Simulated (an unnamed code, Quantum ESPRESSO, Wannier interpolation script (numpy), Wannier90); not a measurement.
# Spin Hall response of ZrRh, part 2 of 2

How well does ZrRh turn a charge current into a spin current?

Quantum ESPRESSO and Wannier90; PBE, plane waves, spinors with spin–orbit coupling; Wannier interpolation.

So far. Step 2 (The state with spin–orbit coupling): The run, held to time reversal, converged; its Fermi energy lies at 19.08 eV on this program's zero.

### 7. Check of the interpolation

Level of this step: PBE plane-wave DFT on spinors with spin-orbit coupling, PseudoDojo norm-conserving fully relativistic potentials; Wannier interpolation (Wannier90).

Before any sum the model is held against the path.

File w.win:

```
(the same file with)
geninterp = true
```

On the command line:

```
OMP_NUM_THREADS=1 postw90.x w > geninterp.out
```

What it wrote:

```text
[excerpt: banners, tables of k-points and intermediate centres left out]
                                    SYSTEM
                                    ------
                              Lattice Vectors (Ang)
                    a_1     3.255000   0.000000   0.000000
                    a_2     0.000000   3.255000   0.000000
                    a_3     0.000000   0.000000   3.255000
                   Unit Cell Volume:      34.48681  (Ang^3)
                        Reciprocal-Space Vectors (Ang^-1)
                    b_1     1.930318   0.000000   0.000000
                    b_2     0.000000   1.930318   0.000000
                    b_3     0.000000   0.000000   1.930318
 *----------------------------------------------------------------------------*
 |   Site       Fractional Coordinate          Cartesian Coordinate (Ang)     |
 +----------------------------------------------------------------------------+
 | zr   1   0.50000   0.50000   0.50000   |    1.62750   1.62750   1.62750    |
 | rh   1   0.00000   0.00000   0.00000   |    0.00000   0.00000   0.00000    |
 *----------------------------------------------------------------------------*
 *-------------------------------- POSTW90 -----------------------------------*
 |  Number of Wannier Functions               :                36             |
 |  Number of electrons per state             :                 1             |
 |  Scissor shift applied to conduction bands :             0.000             |
 |  Number of valence bands                   :       not defined             |
 |  Fermi energy (eV)                         :             0.000             |
 |  Output verbosity (1=low, 5=high)          :                 1             |
 |  Timing Level (1=low, 5=high)              :                 1             |
[... cut ...]
 |  Global interpolation k-points defined     :                 F             |
 *----------------------------------------------------------------------------*
 *----------------------------------------------------------------------------*
 *------------------------Generic Band Interpolation--------------------------*
 |  Compute Properties at given k-points      :                 T             |
 |  Calculate band gradients                  :                 F             |
 |  Write data into a single file             :                 T             |
 *----------------------------------------------------------------------------*
 *---------------------------------- K-MESH ----------------------------------*
 +----------------------------------------------------------------------------+
 |                    Distance to Nearest-Neighbour Shells                    |
 |                    ------------------------------------                    |
 |          Shell             Distance (Ang^-1)          Multiplicity         |
 |          -----             -----------------          ------------         |
 +----------------------------------------------------------------------------+
 | The b-vectors are chosen automatically                                     |
 | The following shells are used:                       1                     |
 +----------------------------------------------------------------------------+
 |                        Shell   # Nearest-Neighbours                        |
 |                        -----   --------------------                        |
 |                          1               6                                 |
 +----------------------------------------------------------------------------+
 | Completeness relation is fully satisfied [Eq. (B1), PRB 56, 12847 (1997)]  |
 +----------------------------------------------------------------------------+
 |                  b_k Vectors (Ang^-1) and Weights (Ang^2)                  |
 |                  ----------------------------------------                  |
 |            No.         b_k(x)      b_k(y)      b_k(z)        w_b           |
 |            ---        --------------------------------     --------        |
 +----------------------------------------------------------------------------+
 |                           b_k Directions (Ang^-1)                          |
 |                           -----------------------                          |
 |            No.           x           y           z                         |
 |            ---        --------------------------------                     |
 +----------------------------------------------------------------------------+
 Reading restart information from file w.chk :
 written on   at 00:00:59 ... done
 *---------------------------------------------------------------------------*
 |                      Generic Band Interpolation routines                  |
 *---------------------------------------------------------------------------*
 |                                All done.                                  |
 *---------------------------------------------------------------------------*
 *===========================================================================*
 *===========================================================================*
 All done: postw90 exiting
```

Hardware: 1 MPI rank of AMD EPYC 9R14 (Zen 4), shared host.

Wannier model against the run's bands. Electronic bands along the path, in eV, zero at the Fermi level; # counts the bands kept:

| point | #9 | #10 | #11 | #12 | #13 | #14 | #15 | #16 |
| --- | --- | --- | --- | --- | --- | --- | --- | --- |
| Γ | -2.53 | -2.53 | -2.30 | -2.30 | 1.09 | 1.09 | 1.09 | 1.09 |
| halfway | -2.48 | -2.48 | -2.16 | -2.16 | 0.04 | 0.04 | 1.31 | 1.31 |
| X | -2.46 | -2.46 | -1.88 | -1.88 | -1.30 | -1.30 | 0.22 | 0.22 |
| halfway | -2.76 | -2.76 | -1.17 | -1.17 | -0.42 | -0.42 | 0.41 | 0.41 |
| M | -1.07 | -1.07 | -0.29 | -0.29 | 1.20 | 1.20 | 1.20 | 1.20 |
| halfway | -2.59 | -2.59 | -2.27 | -2.27 | 0.63 | 0.63 | 0.75 | 0.75 |
| Γ | -2.53 | -2.53 | -2.30 | -2.30 | 1.09 | 1.09 | 1.09 | 1.09 |
| halfway | -3.24 | -3.24 | -3.15 | -3.15 | 1.08 | 1.08 | 1.09 | 1.09 |
| R | -2.21 | -2.21 | -2.21 | -2.21 | -1.01 | -1.01 | -1.01 | -1.01 |
| halfway | -2.78 | -2.78 | -1.38 | -1.38 | -0.42 | -0.42 | 0.53 | 0.53 |
| X | -2.46 | -2.46 | -1.88 | -1.88 | -1.30 | -1.30 | 0.22 | 0.22 |

The same for DFT:

| point | #9 | #10 | #11 | #12 | #13 | #14 | #15 | #16 |
| --- | --- | --- | --- | --- | --- | --- | --- | --- |
| Γ | -2.53 | -2.53 | -2.30 | -2.30 | 1.09 | 1.09 | 1.09 | 1.09 |
| X | -2.46 | -2.46 | -1.88 | -1.88 | -1.30 | -1.30 | 0.22 | 0.22 |
| M | -1.07 | -1.07 | -0.29 | -0.29 | 1.20 | 1.20 | 1.20 | 1.20 |
| Γ | -2.53 | -2.53 | -2.30 | -2.30 | 1.09 | 1.09 | 1.09 | 1.09 |
| R | -2.21 | -2.21 | -2.21 | -2.21 | -1.01 | -1.01 | -1.01 | -1.01 |
| X | -2.46 | -2.46 | -1.88 | -1.88 | -1.30 | -1.30 | 0.22 | 0.22 |

Read from the output:

- miss along the path near the Fermi energy, r.m.s.: 0.048 eV
- miss along the path near the Fermi energy, largest: 0.2592 eV

### 8. Sums over the zone

Now the model is summed over the zone. Several meshes show the convergence; the finer ones use the symmetry of the state to skip equivalent points.

A script takes Wannier90's subspace and gauge as they are, with no iterations of its own, and reads the exact spin matrices. Pairs of states closer than 0.02 eV are damped in the spin and orbital sums (the key broadening serves the optics alone). Meshes are rounded to multiples of the Wannier mesh, and the results are averaged over the point group, which imposes its zeros and equalities. 

File berry.in:

```
seed = w
model = wannier90
reduce_mesh = true
fermi_energy = 19.08474
temperature = 300
threads = 4
electrons = 13
meshes = 32 32 32  64 64 64  96 96 96
outer_window = 11.82 57.57
frozen_window = 11.82 22.08
broadening = 0.2
```

On the command line:

```
python berry.py berry.in
```

What it wrote:

```text
Wannier interpolation of Berry-phase quantities

 bands 74, functions 36, k-points 64 (4 4 4), neighbours 6
 states in the outer window: 64 to 72; frozen: 16 to 22
 subspace: Omega_I = 32.8602 A^2 [...]; least singular value of the projections 3.77e-02; [...]; share on the trial orbitals 0.9674
 total spread 39.1460 A^2
   n      centre (A)                     spread (A^2)
   1    1.6275    0.7331    1.6275     1.2519
   2    1.6275    0.7331    1.6275     1.2520
   3    1.6275    1.6275    2.5219     1.2520
   4    1.6275    1.6275    0.7331     1.2520
   5    0.7331    1.6275    1.6275     1.2520
   6    2.5219    1.6275    1.6275     1.2520
[...]
sums are averaged over 96 operations of the point group (48 with time reversal)
 Fermi level of the model for 13 electrons at 300 K: 19.0501 eV (-35 meV from the typed one)
 model ready after 5 s

 anomalous Hall conductivity at the Fermi level (S/cm)
   mesh            T = 0: yz          zx          xy    |  T: yz          zx          xy       seconds   points summed
   32   32   32          0.0         0.0         0.0  |         0.0         0.0         0.0      15.4     32768
   64   64   64          0.0         0.0         0.0  |         0.0         0.0         0.0       5.2     10560
   96   96   96          0.0         0.0         0.0  |         0.0         0.0         0.0      13.8     29120
 mesh 32 32 32: spin Hall z:xy x:yz y:zx     417.3     417.3     417.3; orbital    1983.5    1983.5    1983.5; Nernst   0.000   0.000   0.000
 mesh 64 64 64: spin Hall z:xy x:yz y:zx     419.6     419.6     419.6; orbital    1959.6    1959.6    1959.6; Nernst   0.000   0.000   0.000
 mesh 96 96 96: spin Hall z:xy x:yz y:zx     422.3     422.3     422.3; orbital    1961.5    1961.5    1961.5; Nernst   0.000   0.000   0.000
 largest part removed by the averaging on the shifted mesh 32 32 32 (noise of model and mesh): ahc 2, shc 29, ohc 22

 at the Fermi level, T = 300 K: states below 13.000, density of states 1.978 /eV a cell
[...]
plasma energies xx yy zz (eV):    6.619    6.619    6.619
[...]
spin Hall conductivity ((hbar/e) S/cm); rows current, columns field
   x         0.0        0.0        0.0
             0.0        0.0      422.3
             0.0     -422.3        0.0
   y         0.0        0.0     -422.3
             0.0        0.0        0.0
           422.3        0.0        0.0
   z         0.0      422.3        0.0
          -422.3        0.0        0.0
             0.0        0.0        0.0
 orbital (atom-centred) Hall conductivity ((hbar/e) S/cm); rows current, columns field
   x         0.0        0.0        0.0
             0.0        0.0     1961.5
             0.0    -1961.5        0.0
   y         0.0        0.0    -1961.5
             0.0        0.0        0.0
          1961.5        0.0        0.0
   z         0.0     1961.5        0.0
         -1961.5        0.0        0.0
             0.0        0.0        0.0
[...]
done after 39 s
```

Run time: 39 s. Hardware: 4 threads; peak memory 0.45 GiB.

Counting electrons on the dense mesh moves the Fermi energy by -35 meV from the typed one; the mesh and smearing of the self-consistent run and the miss of the model all enter. All sums of the script use the moved value.

The model follows the run's bands within 1.5 eV of the Fermi energy to 48 meV r.m.s. and 259 meV at worst, inside the 50 and 400 meV that were set as limits.

On the meshes from coarse to fine the spin Hall component z:xy at 300 K reads 417, 420 and 422 (hbar/e) S/cm. The last step changes it by under 1 %, so at the Fermi energy the sum has settled for this model.

T = 300 K, mesh [96, 96, 96]. Spin Hall conductivity, z:xy = x:yz = y:zx against shift of the Fermi energy, zero at the neutral filling:

shift of the Fermi energy (eV), spin Hall conductivity, z:xy = x:yz = y:zx ((hbar/e) S/cm) and a bar from the least value:
```
    -1.50        124 ######
    -1.35        123 ######
    -1.20        135 #######
    -1.05        187 #########
    -0.95        198 #########
    -0.80        177 ########
    -0.65        264 ###########
    -0.50        710 ############################
    -0.35        771 ##############################
    -0.20        611 ########################
    -0.05        450 ##################
     0.00        422 #################
     0.05        409 #################
     0.20        359 ###############
     0.35        280 ############
     0.50        160 ########
     0.65        -43 
     0.80         44 ###
     0.95        142 #######
     1.05        245 ###########
     1.20        292 ############
     1.35        156 #######
     1.50        -36
```

Lorentzian half width 0.2 eV; sound only where both levels lie in the frozen window. Interband conductivity, Re xx = Re yy = Re zz against photon energy:

photon energy (eV), interband conductivity, Re xx = Re yy = Re zz (S/cm) and a bar from the least value:
```
   0.0000       2286 
   0.2500       2530 #
   0.5000       2521 #
   0.7500       2802 ##
   1.0000       3076 ###
   1.2500       2894 ##
   1.5000       2695 ##
   1.7500       2702 ##
   2.0000       3002 ###
   2.2500       3381 ####
   2.5000       3763 ######
   2.7500       4538 #########
   3.0000       5622 #############
   3.2500       6928 ##################
   3.5000       8341 ########################
   3.7500       9731 #############################
   4.0000       9868 ##############################
   4.2500       9228 ###########################
   4.5000       8651 #########################
   4.7500       8020 #######################
   5.0000       7588 #####################
   5.2500       7769 ######################
   5.5000       8118 #######################
   5.7500       8332 ########################
   6.0000       7708 #####################
```

### 9. Spin Hall conductivity by postw90

postw90 gives one component by its own formula, as a check of size and sign.

File w.win:

```
(the same file with)
berry = true
berry_task = shc
shc_method = qiao
berry_kmesh = 20 20 20
shc_alpha = 1
shc_beta = 2
shc_gamma = 3
kubo_adpt_smr = false
kubo_smr_fixed_en_width = 0.05
fermi_energy_min = 18.0847
fermi_energy_max = 20.0847
fermi_energy_step = 0.1
```

On the command line:

```
OMP_NUM_THREADS=1 mpirun -n 4 postw90.x w > shc.out
```

What it wrote:

```text
[excerpt: banners, tables of k-points and intermediate centres left out]
                                    SYSTEM
                                    ------
                              Lattice Vectors (Ang)
                    a_1     3.255000   0.000000   0.000000
                    a_2     0.000000   3.255000   0.000000
                    a_3     0.000000   0.000000   3.255000
                   Unit Cell Volume:      34.48681  (Ang^3)
                        Reciprocal-Space Vectors (Ang^-1)
                    b_1     1.930318   0.000000   0.000000
                    b_2     0.000000   1.930318   0.000000
                    b_3     0.000000   0.000000   1.930318
 *----------------------------------------------------------------------------*
 |   Site       Fractional Coordinate          Cartesian Coordinate (Ang)     |
 +----------------------------------------------------------------------------+
 | zr   1   0.50000   0.50000   0.50000   |    1.62750   1.62750   1.62750    |
 | rh   1   0.00000   0.00000   0.00000   |    0.00000   0.00000   0.00000    |
 *----------------------------------------------------------------------------*
 *-------------------------------- POSTW90 -----------------------------------*
 |  Number of Wannier Functions               :                36             |
 |  Number of electrons per state             :                 1             |
 |  Scissor shift applied to conduction bands :             0.000             |
 |  Number of valence bands                   :       not defined             |
 |  Fermi energy     :      21 steps from   18.085 to   20.085 eV             |
 |  Output verbosity (1=low, 5=high)          :                 1             |
 |  Timing Level (1=low, 5=high)              :                 1             |
[... cut ...]
 +----------------------------------------------------------------------------+
 | Completeness relation is fully satisfied [Eq. (B1), PRB 56, 12847 (1997)]  |
 +----------------------------------------------------------------------------+
 |                  b_k Vectors (Ang^-1) and Weights (Ang^2)                  |
 |                  ----------------------------------------                  |
 |            No.         b_k(x)      b_k(y)      b_k(z)        w_b           |
 |            ---        --------------------------------     --------        |
 +----------------------------------------------------------------------------+
 |                           b_k Directions (Ang^-1)                          |
 |                           -----------------------                          |
 |            No.           x           y           z                         |
 |            ---        --------------------------------                     |
 +----------------------------------------------------------------------------+
 Reading restart information from file w.chk :
 written on   at 00:00:59 ... done
 Reading overlaps from w.mmn in get_AA_R
 Reading spin matrices from w.spn in get_SS_R : Created
 Reading spin matrices from w.spn in get_SHC_R : Created
 Reading overlaps from w.mmn in get_SHC_R
 Properties calculated in module  b e r r y
   * Spin Hall Conductivity
     Qiao's SHC (Phys.Rev.B 98.214402)
     Fermi energy scan
 Calculation started
   k-points       wall      diff
 Interpolation grid: 20 20 20
 Using fixed smearing
       fixed smearing width    0.050 eV
 Output data files related to Spin Hall conductivity:
   * w-shc-fermiscan.dat
 All done: postw90 exiting
```

T = 0 K, mesh [20, 20, 20]. The spin Hall conductivity, z:xy by shift of the Fermi energy, zero at the Fermi energy typed for the model:

| shift of the Fermi energy (eV) | spin Hall conductivity, z:xy ((hbar/e) S/cm) |
| --- | --- |
| -1.000 | 226 |
| -0.900 | 229 |
| -0.800 | 283 |
| -0.700 | 229 |
| -0.600 | 516 |
| -0.500 | 3213 |
| -0.400 | 961 |
| -0.300 | 578 |
| -0.200 | 542 |
| -0.100 | 496 |
| 0.000 | 360 |
| 0.100 | 274 |
| 0.200 | 364 |
| 0.300 | 310 |
| 0.400 | 252 |
| 0.500 | 159 |
| 0.600 | 46.4 |
| 0.700 | -35 |
| 0.800 | 92.5 |
| 0.900 | 125 |
| 1.000 | 203 |

The scan is centred on the Fermi energy typed for the model. At zero temperature and on this coarse mesh it is a rough check: at zero shift it gives 360, and the dense sum at 300 K gave 422 for this component, at a Fermi energy moved by -35 meV. The two also damp close pairs of states differently (0.05 and 0.02 eV), which matters where spin–orbit splittings are that small.

### 10. A check by hand

The volume an atom is 17.24 Å³, and its cube root, d = 2.58 Å, serves as a length scale. One conductance quantum over that length gives (e²/h)/d = 3.874×10⁻⁵ S / 2.58×10⁻⁸ cm = 1502 S/cm. The computed 422 (ħ/e) × S/cm is 0.28 of that. For a sample with a resistivity of 50 μΩ cm (σ = 2×10⁴ S/cm, a value assumed for the example) the spin Hall angle, θ = (2e/ħ) σ_s/σ, would be 2 × 422/20000 = 4.2 %; authors who leave out the factor 2 quote half of that.

### 11. Results

```json
{"spin Hall conductivity z:xy (spin:current,field) at 300 K": "422 (hbar/e) S/cm", "Wannier functions": "36, miss along the path 48 meV r.m.s. near the Fermi energy"}
```

In words: The spin Hall conductivity z:xy is 422 (hbar/e) S/cm, a sizeable value. Within ±1.0 eV this spin Hall component is largest in size, about 1002, with the Fermi energy shifted by -0.40 eV; away from zero shift the mesh wasn't checked. Along the transition series the intrinsic spin Hall conductivity tends to be negative up to about seven s and d electrons an atom and positive beyond, following the sign of L·S. This crystal has 6.5, near the change of sign. Only the intrinsic part is computed; wherever there are carriers, scattering adds side-jump and skew parts of either sign.

[Logs and program files are shortened in this print: banners, set-up blocks, solver, clock and traceback lines can be left out without a mark of their own.]

[Logs are printed without paths, hosts, clocks, repeated set-up lines and the standing remarks that a program may print on its own settings, such as how far it seeks lower states.]

[Hosts, paths, dates, database ids (printed as entryN), source tags and the programs' standing remarks are cut or masked in the printed files.]

[Where a cell is said to come from a database of computed structures, the database is the Materials Project.]

[Lattice constants of own cells that a recipe calls measured were typed without a cited source.]

[This study's Quantum ESPRESSO runs used version 7.5.]
